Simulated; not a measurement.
# Pb_Mg (0) in a 54-atom cell of MgO (Fm-3m)

Wanted: the geometry of Pb_Mg at charge 0 in MgO (Fm-3m), and the states that it brings. We take a cell of 54 host atoms with 1 Mg taken out and 1 Pb put in.

Program: an electronic-structure code. Level of theory: plane-wave PAW DFT, r2SCAN; relaxation and single points of a defect supercell. Results are calculated unless marked as measured.

## (1) The starting structure

The cell holds 54 atoms: 26 Mg, 27 O and 1 Pb. Cell: a = 8.925 Å, b = 8.925 Å, c = 8.925 Å, α = 60.0°, β = 60.0°, γ = 60.0°. It derives from MgO (space group Fm-3m). Nearest the centre at fractional (0.667, 0.667, 0.333): Pb51 at 0.00 Å, O28 at 2.10 Å, O44 at 2.10 Å, O32 at 2.10 Å, O34 at 2.10 Å, O46 at 2.10 Å, O50 at 2.10 Å, Mg9 at 2.98 Å.

The host's dielectric constants go in as inputs: 3.24 for the electrons alone, 10.37 with the ions, from a response run on this crystal (DFPT, PBEsol) at that run's own cell.

The cell's shortest repeat is 8.9 Å.

## (2) Geometry, r2SCAN

Random displacements of about 0.05 Å break the site symmetry at the start, so that the relaxation can reach a distorted minimum if there is one. Forces are taken at one point at (¼, ¼, ¼).

Contents of q0.relax/input.yaml:

```yaml
crystal:
  lattice:
    - [0.0, 6.31124291, 6.31124291]
    - [6.31124291, 0.0, 6.31124291]
    - [6.31124291, 6.31124291, 0.0]
  atoms:
    - { symbol: Mg, position: [0.0, 0.0, 0.0] }
    - { symbol: O, position: [0.16666667, 0.16666667, 0.16666667] }
    - { symbol: Mg, position: [0.0, 0.0, 0.33333333] }
    - { symbol: O, position: [0.16666667, 0.16666667, 0.5] }
    - { symbol: Mg, position: [0.0, 0.0, 0.66666667] }
    - { symbol: O, position: [0.16666667, 0.16666667, 0.83333333] }
    - { symbol: Mg, position: [0.0, 0.33333333, 0.0] }
    - { symbol: O, position: [0.16666667, 0.5, 0.16666667] }
    - { symbol: Mg, position: [0.0, 0.33333333, 0.33333333] }
    - { symbol: O, position: [0.16666667, 0.5, 0.5] }
    - { symbol: Mg, position: [0.0, 0.33333333, 0.66666667] }
    - { symbol: O, position: [0.16666667, 0.5, 0.83333333] }
    - { symbol: Mg, position: [0.0, 0.66666667, 0.0] }
    - { symbol: O, position: [0.16666667, 0.83333333, 0.16666667] }
    - { symbol: Mg, position: [0.0, 0.66666667, 0.33333333] }
    - { symbol: O, position: [0.16666667, 0.83333333, 0.5] }
    - { symbol: Mg, position: [0.0, 0.66666667, 0.66666667] }
    - { symbol: O, position: [0.16666667, 0.83333333, 0.83333333] }
    - { symbol: Mg, position: [0.33333333, 0.0, 0.0] }
    - { symbol: O, position: [0.5, 0.16666667, 0.16666667] }
    - { symbol: Mg, position: [0.33333333, 0.0, 0.33333333] }
    - { symbol: O, position: [0.5, 0.16666667, 0.5] }
    - { symbol: Mg, position: [0.33333333, 0.0, 0.66666667] }
    - { symbol: O, position: [0.5, 0.16666667, 0.83333333] }
    - { symbol: Mg, position: [0.33333333, 0.33333333, 0.0] }
    - { symbol: O, position: [0.5, 0.5, 0.16666667] }
    - { symbol: Mg, position: [0.33333333, 0.33333333, 0.33333333] }
    - { symbol: O, position: [0.5, 0.5, 0.5] }
    - { symbol: Mg, position: [0.33333333, 0.33333333, 0.66666667] }
    - { symbol: O, position: [0.5, 0.5, 0.83333333] }
    - { symbol: Mg, position: [0.33333333, 0.66666667, 0.0] }
    - { symbol: O, position: [0.5, 0.83333333, 0.16666667] }
    - { symbol: Mg, position: [0.33333333, 0.66666667, 0.33333333] }
    - { symbol: O, position: [0.5, 0.83333333, 0.5] }
    - { symbol: Mg, position: [0.33333333, 0.66666667, 0.66666667] }
    - { symbol: O, position: [0.5, 0.83333333, 0.83333333] }
    - { symbol: Mg, position: [0.66666667, 0.0, 0.0] }
    - { symbol: O, position: [0.83333333, 0.16666667, 0.16666667] }
    - { symbol: Mg, position: [0.66666667, 0.0, 0.33333333] }
    - { symbol: O, position: [0.83333333, 0.16666667, 0.5] }
    - { symbol: Mg, position: [0.66666667, 0.0, 0.66666667] }
    - { symbol: O, position: [0.83333333, 0.16666667, 0.83333333] }
    - { symbol: Mg, position: [0.66666667, 0.33333333, 0.0] }
    - { symbol: O, position: [0.83333333, 0.5, 0.16666667] }
    - { symbol: Mg, position: [0.66666667, 0.33333333, 0.33333333] }
    - { symbol: O, position: [0.83333333, 0.5, 0.5] }
    - { symbol: Mg, position: [0.66666667, 0.33333333, 0.66666667] }
    - { symbol: O, position: [0.83333333, 0.5, 0.83333333] }
    - { symbol: Mg, position: [0.66666667, 0.66666667, 0.0] }
    - { symbol: O, position: [0.83333333, 0.83333333, 0.16666667] }
    - { symbol: Pb, position: [0.66666667, 0.66666667, 0.33333333] }
    - { symbol: O, position: [0.83333333, 0.83333333, 0.5] }
    - { symbol: Mg, position: [0.66666667, 0.66666667, 0.66666667] }
    - { symbol: O, position: [0.83333333, 0.83333333, 0.83333333] }
  host:
    repeats: [3, 3, 3]
    atoms:
      - { symbol: Mg, position: [0.0, 0.0, 0.0] }
      - { symbol: O, position: [0.5, 0.5, 0.5] }
basis:
  ecutwfc: 500
  xc_grid: 2
hamiltonian:
  xc: r2scan
  pseudopotentials: { kind: paw, paw: { folder: soft_1 } }
kpoints:
  mp_grid: { grid: [1, 1, 1], shift: [0.25, 0.25, 0.25] }
scf:
  occupations: { method: fixed }
  max_iter: 60
output:
  forces: true
  charged_corrections:
    epsilon: 3.24
    static_epsilon: 10.37
    defect_position: [0.666667, 0.666667, 0.333333]
relax:
  f_tol: 0.02
  max_steps: 80
  random_displacement: { amplitude: 0.05, seed: 6514 }
checkpoint:
  write: "../q0.relax.run"
  compress: false
  write_wavefunctions: true
  write_every: 100000
```

Launch:

```
dft run input.yaml --threads 4 --pin off --max-ram 7536MiB --backend cpu --events-out ev --progress --plain --runs-dir out
```

Numbers of over 12 decimals in the logs are rounded to 6 here.

The log of the run:

```text
[... repeated set-up lines and file paths are left out, and long positions are rounded to six places ...]
Engine: dft, aarch64-unknown-linux-gnu
Pseudopotentials: kind: paw
Pseudopotential: Mg, paw, valence charge 10, recommended cutoff 500 eV (meta_gga), soft_1/Mg.paw
Pseudopotential: O, paw, valence charge 6, recommended cutoff 500 eV (meta_gga), soft_1/O.paw
Pseudopotential: Pb, paw, valence charge 14, recommended cutoff 500 eV (meta_gga), soft_1/Pb.paw
Functional definition: r2SCAN
  parameter k0 = 0.174
  parameter k1 = 0.065
  parameter a1 = 4.9479
  exchange = r2scan_x(k0 = k0, k1 = k1, a1 = a1)
  correlation = r2scan_c
Crystal: 54 atoms, lattice volume = 502.776 Å³
Basis set: ecut = 500 eV, 12675 PW (Γ), exchange–correlation on 144×144×144 points (8 copies of the dense FFT grid, shifted against one another)
Bands: 272, of which v1, the nominal top of the filled ones, is band 218 counted from 1 (217 counted from 0)
Symmetry: 1 space group operations
k-points: 1
Non-local potential: Mg, projectors of the file, l = 0: 3, l = 1: 2, l = 2: 1
Non-local potential: O, projectors of the file, l = 0: 2, l = 1: 2, l = 2: 1
Non-local potential: Pb, projectors of the file, l = 0: 2, l = 1: 2, l = 2: 2, l = 3: 1
PAW form: soft (Blöchl's): semilocal exchange-correlation on the pseudo side does not see the compensation charge
PAW frozen core: Mg, regenerated for the run's functional (the file was generated under x = pbe(κ = 0.804, μ = 0.219515), c = pbe(β = 0.066725))
PAW frozen core: O, regenerated for the run's functional (the file was generated under x = pbe(κ = 0.804, μ = 0.219515), c = pbe(β = 0.066725))
PAW frozen core: Pb, regenerated for the run's functional (the file was generated under x = pbe(κ = 0.804, μ = 0.219515), c = pbe(β = 0.066725))
PAW one-centre angular grid: Mg, 302 points (default); XC on 224 Gauss nodes
PAW one-centre angular grid: O, 302 points (default); XC on 160 Gauss nodes
PAW one-centre angular grid: Pb, 590 points (default); XC on 160 Gauss nodes
Initial density: superposition of atomic densities (chi_scale 0.1, normalization cell, long waves kept (reshape's long-wave potential 0.22 eV rms))
Initial wavefunctions: pseudopotential atomic-orbital guess
Functional: x = r2scan, c = r2scan; τ floored in thin density (d = 2e-4 eV/Å³)
SCF iter   1: F=—  HF=-77429.503528 eV  |F-HF|=—  |Δ(HF+E_count)|=         —  Δρ=7.99e-2  dr2=2.32e1  dr2_τ=2.10e0  ethr=3.10e-3  ⟨swp⟩=5.0  Hψ=855  notcnv=0  defer=52
preconditioner: auto → Resta (q_TF=auto, 2.664 Å⁻¹)  ε∞=3.1  [insulator: Δε(μ)=1.672 eV  Ē_g=17.336 eV  n_scr=168 (ndim 8)  ℏωp=25.0 eV  f_vac=0.000  ε∞_Penn≈3.1]
SCF iter   2: F=—  HF=-77434.951416 eV  |F-HF|=—  |Δ(HF+E_count)|=    5.45e0  Δρ=4.17e-2  dr2=5.45e0  dr2_τ=3.05e-1  ethr=3.10e-3  ⟨swp⟩=3.0  Hψ=496  notcnv=0  defer=48
SCF iter   3: F=—  HF=-77438.409394 eV  |F-HF|=—  |Δ(HF+E_count)|=    3.46e0  Δρ=1.43e-2  dr2=7.52e-1  dr2_τ=9.23e-2  ethr=1.25e-3  ⟨swp⟩=3.0  Hψ=488  notcnv=0  defer=49
SCF iter   4: F=—  HF=-77438.659944 eV  |F-HF|=—  |Δ(HF+E_count)|=   2.51e-1  Δρ=4.87e-3  dr2=8.40e-2  dr2_τ=1.23e-2  ethr=1.73e-4  ⟨swp⟩=4.0  Hψ=391  notcnv=0  defer=52
SCF iter   5: F=—  HF=-77438.682500 eV  |F-HF|=—  |Δ(HF+E_count)|=   2.26e-2  Δρ=1.11e-3  dr2=3.92e-3  dr2_τ=4.01e-4  ethr=1.93e-5  ⟨swp⟩=3.0  Hψ=408  notcnv=0  defer=52
SCF iter   6: F=—  HF=-77438.685623 eV  |F-HF|=—  |Δ(HF+E_count)|=   3.12e-3  Δρ=3.92e-4  dr2=4.55e-4  dr2_τ=3.32e-5  ethr=9.00e-7  ⟨swp⟩=3.0  Hψ=423  notcnv=0  defer=52
SCF iter   7: F=—  HF=-77438.686144 eV  |F-HF|=—  |Δ(HF+E_count)|=   5.20e-4  Δρ=9.43e-5  dr2=2.98e-5  dr2_τ=3.90e-6  ethr=1.04e-7  ⟨swp⟩=2.0  Hψ=343  notcnv=0  defer=52
SCF iter   8: F=-77438.686143 eV  HF=-77438.686143 eV  |F-HF|=2.41e-7  |Δ(HF+E_count)|=   5.57e-7  Δρ=2.95e-5  dr2=2.61e-6  dr2_τ=3.33e-7  ethr=2.29e-9  ⟨swp⟩=6.0  Hψ=888  notcnv=0
SCF 1 converged in 8 iterations: F = -77438.686143 eV  dr2 = 2.61e-6
  greatest PAW one-centre occupation: 1.000 electrons in one spin orbital (limit 2), on the Mg atom at site 0 (counted from 0), in its partial waves of l = 0
relax step   1: F+E_penalty+E_count = -77438.68614341 eV  Δ(F+E_penalty+E_count) = +0.000e0 eV  max|allowed force component| = 5.849e0 eV/Å  Δτ_max = 0.0000 Å  (8 SCF iters, dr2 threshold 1.00e-5 eV, accepted)
[... the SCF cycles and remarks between the steps are left out from here to the last step ...]
relax step   2: F+E_penalty+E_count = -77441.99442578 eV  Δ(F+E_penalty+E_count) = -3.308e0 eV  max|allowed force component| = 1.283e0 eV/Å  Δτ_max = 0.1950 Å  (7 SCF iters, dr2 threshold 1.00e-4 eV, accepted)
relax step   3: F+E_penalty+E_count = -77442.46200544 eV  Δ(F+E_penalty+E_count) = -4.676e-1 eV  max|allowed force component| = 4.337e-2 eV/Å  Δτ_max = 0.0650 Å  (6 SCF iters, dr2 threshold 1.00e-4 eV, accepted)
relax step   4: F+E_penalty+E_count = -77442.46201163 eV  Δ(F+E_penalty+E_count) = -6.189e-6 eV  max|allowed force component| = 4.326e-2 eV/Å  Δτ_max = 0.0000 Å  (4 SCF iters, accepted)
SCF iter   1: F=—  HF=-77442.462499 eV  |F-HF|=—  |Δ(HF+E_count)|=         —  Δρ=3.97e-4  dr2=4.59e-4  dr2_τ=2.79e-3  ethr=1.30e-6  ⟨swp⟩=5.0  Hψ=492  notcnv=0  defer=52
SCF iter   2: F=—  HF=-77442.462609 eV  |F-HF|=—  |Δ(HF+E_count)|=   1.10e-4  Δρ=2.21e-4  dr2=1.44e-4  dr2_τ=1.08e-5  ethr=1.05e-7  ⟨swp⟩=2.0  Hψ=401  notcnv=0  defer=50
SCF iter   3: F=—  HF=-77442.462623 eV  |F-HF|=—  |Δ(HF+E_count)|=   1.41e-5  Δρ=5.07e-5  dr2=8.03e-6  dr2_τ=1.63e-6  ethr=3.30e-8  ⟨swp⟩=2.0  Hψ=440  notcnv=0  defer=50
SCF iter   4: F=—  HF=-77442.463234 eV  |F-HF|=—  |Δ(HF+E_count)|=   6.11e-4  Δρ=1.90e-5  dr2=7.87e-7  dr2_τ=1.02e-7  ethr=1.84e-9  ⟨swp⟩=2.0  Hψ=336  notcnv=0  defer=50
SCF iter   5: F=—  HF=-77442.463234 eV  |F-HF|=—  |Δ(HF+E_count)|=   4.70e-7  Δρ=7.26e-6  dr2=1.52e-7  dr2_τ=1.62e-8  ethr=2.29e-11  ⟨swp⟩=6.0  Hψ=909  notcnv=0
SCF iter   6: F=-77442.463234 eV  HF=-77442.463234 eV  |F-HF|=1.42e-8  |Δ(HF+E_count)|=   5.76e-8  Δρ=2.43e-6  dr2=2.24e-8  dr2_τ=2.66e-9  ethr=2.29e-11  ⟨swp⟩=5.0  Hψ=823  notcnv=0
SCF 5 converged in 6 iterations: F = -77442.463234 eV  dr2 = 2.24e-8
relax step   5: F+E_penalty+E_count = -77442.46323412 eV  Δ(F+E_penalty+E_count) = -1.222e-3 eV  max|allowed force component| = 4.430e-3 eV/Å  Δτ_max = 0.0035 Å  (6 SCF iters, accepted)
NSCF: frozen V_eff on 1 k-points
the band table was solved once a step of the walk had ended and its energy, with any forces and stress, was formed, with the checks that follow a solve (1159 applications of the Hamiltonian). They found nothing against the state; [...]
iter 1 solved again at ethr=5.18e-12 eV; its pass at ethr=3.10e-3 eV (dr2=2.26e-8 eV) is discarded
SCF iter   1: F=—  HF=-77442.463234 eV  |F-HF|=—  |Δ(HF+E_count)|=         —  Δρ=2.43e-6  dr2=2.24e-8  dr2_τ=2.65e-9  ethr=5.18e-12  ⟨swp⟩=1.0  Hψ=755  notcnv=0
SCF iter   2: F=-77442.463234 eV  HF=-77442.463234 eV  |F-HF|=6.26e-10  |Δ(HF+E_count)|=   3.09e-9  Δρ=5.65e-7  dr2=1.16e-9  dr2_τ=5.51e-10  ethr=5.14e-12  ⟨swp⟩=4.0  Hψ=646  notcnv=0
SCF 6 converged in 2 iterations: F = -77442.463234 eV  dr2 = 1.16e-9
NSCF: frozen V_eff on 1 k-points
the band table was solved once a step of the walk had ended and its energy, with any forces and stress, was formed, with the checks that follow a solve (814 applications of the Hamiltonian). They found nothing against the state; [...]
SCF converged after 2 iterations
Free energy (F): -77442.463234 eV
Harris-Foulkes:  -77442.463234 eV  (|F-HF|=6.26e-10)
Internal energy: -77442.463234 eV  (E = F + TS)
E sigma→0 (E₀):  -77442.463234 eV
Fermi energy:    10.585094 eV
--- Per-component energies (eV) ---
  E_band       = -7953.725718
  E_kinetic    = 6849.628472
  E_local      = -44754.789108  (includes V_loc(G=0)·N_el)
  E_nonlocal   = 6774.277194
  E_hartree    = 14942.267269
  E_xc         = -2842.313454
  E_vxc        = -3965.192979  (∫ρ·V_xc dr)
  E_paw        = -22781.398338  (= ΣΔE_a)
  E_vpaw       = -2995.519886  (= ΣTr[D̂ρ^β])
  E_aug_tail   = 0.007319  (compensation charges beyond the density's cutoff)
  E_vtau       = 253.328567  (kinetic-family band-sum trace: ∫τ·v_τ [+ j·A + Jᵃ·Aᵃ] dr)
  E_ewald      = -35629.564070
  E_core_change = -0.578518  (= ΣΔE_core)
  E_smearing   = -0.000000  (= −TS)
  E_closure    = -0.000000  (closes the sum)
  Σ components = -77442.463234   (vs F -77442.463234, Δ=0.00e0)
--- Forces (eV/Å), atoms counted from 1 ---
  atom   1  Mg     0.00050546     0.00125175    -0.00050834
  atom   2  O      0.00024884     0.00032467     0.00066417
  [... 25 atoms left out ...]
  atom  28  O     -0.00276007    -0.00233700     0.00035433
  [... 3 atoms left out ...]
  atom  32  O     -0.00359370     0.00063779    -0.00165069
  [... 1 atom left out ...]
  atom  34  O     -0.00136226     0.00355180     0.00478470
  atom  35  Mg    -0.00043912     0.00064885     0.00052301
  [... 8 atoms left out ...]
  atom  44  O      0.00189893    -0.00283949    -0.00179303
  [... 1 atom left out ...]
  atom  46  O      0.00317036    -0.00118207     0.00368106
  atom  47  Mg     0.00056559     0.00009137    -0.00066096
  [... 2 atoms left out ...]
  atom  50  O      0.00279564     0.00311221    -0.00207821
  atom  51  Pb     0.00054584     0.00041075     0.00099016
  [... 1 atom left out ...]
  atom  53  Mg     0.00072323    -0.00017919     0.00024355
  [... 1 atom left out ...]
  max |Σ_I F_I| component: 1.88e-2 eV/Å
--- Band table (eV) ---
  k-point 0: bands = ["-66.8091", "-66.8073", "-66.8071", "-66.8069", [... 264 left out ...] "21.7309", "21.8471", "22.0305", "22.0392"]
--- Relaxed structure (5 steps of the walk, 5 accepted, 0 SCFs on fresh bases) ---
  F+E_penalty+E_count = -77442.46323412 eV   max|allowed force component| = 4.430e-3 eV/Å
  atoms:
    - { symbol: Mg, position: [0.003959, 0.003771, -0.003179] }
    - { symbol: O, position: [0.167339, 0.167138, 0.166533] }
    [... 25 atoms left out ...]
    - { symbol: O, position: [0.484162, 0.483986, 0.516557] }
    [... 3 atoms left out ...]
    - { symbol: O, position: [0.484156, 0.850298, 0.150247] }
    [... 1 atom left out ...]
    - { symbol: O, position: [0.484190, 0.850288, 0.516596] }
    - { symbol: Mg, position: [0.329113, 0.667138, 0.671657] }
    [... 8 atoms left out ...]
    - { symbol: O, position: [0.850513, 0.483970, 0.150214] }
    [... 1 atom left out ...]
    - { symbol: O, position: [0.850514, 0.484016, 0.516578] }
    - { symbol: Mg, position: [0.667337, 0.328940, 0.671639] }
    [... 2 atoms left out ...]
    - { symbol: O, position: [0.850532, 0.850318, 0.150261] }
    - { symbol: Pb, position: [0.667343, 0.667134, 0.333400] }
    [... 1 atom left out ...]
    - { symbol: Mg, position: [0.667364, 0.667148, 0.671597] }
    [... 1 atom left out ...]
```

The job ended after 64 s (4 threads of Arm Neoverse V2, shared host; peak memory 1.5 GiB).

Relaxation path:

```csv
step,energy less that of the first step (eV),largest force component (eV/Å)
1,0.0000,5.8488
2,-3.3083,1.2827
3,-3.7759,0.0434
4,-3.7759,0.0433
5,-3.7771,0.0044
```

The atoms that moved most (Å, from the sites as typed, ahead of the random displacement, the mean shift of all atoms taken out):

```csv
atom,dx,dy,dz,length
O44,-0.209,0.000,0.000,0.209
O28,0.000,0.000,-0.208,0.208
O32,0.000,-0.208,0.000,0.208
O50,0.000,0.000,0.208,0.208
O46,0.000,0.208,0.000,0.208
O34,0.208,0.000,0.000,0.208
Mg35,0.031,0.000,-0.031,0.044
Mg13,-0.031,0.000,0.031,0.044
```

The largest force component ends at 0.0044 eV/Å, within the tolerance of 0.02 eV/Å. The energy fell by 3.78 eV, counted from the randomly displaced start.

Neighbours of Pb51 at the end:

```csv
atom,distance (Å)
O28,2.312
O32,2.312
O44,2.312
O46,2.312
O34,2.312
O50,2.312
Mg45,3.018
Mg49,3.018
Mg33,3.018
Mg39,3.019
Mg53,3.019
Mg15,3.019
Mg47,3.019
Mg9,3.019
Mg37,3.019
Mg21,3.019
```

(Part 1 of 2 ends here.)

[Logs are printed without paths, hosts, clocks, repeated set-up lines and the standing remarks that a program may print on its own settings, such as how far it seeks lower states.]

[Hosts, paths, dates, database ids (printed as entryN), source tags and the programs' standing remarks are cut or masked in the printed files.]

[A defect's name tells the site on which it was built; relaxed atoms can leave that site.]

[For some hosts the program warned that the k-mesh of the response run may be too coarse for force constants and the static dielectric constant; such warnings are not shown here.]
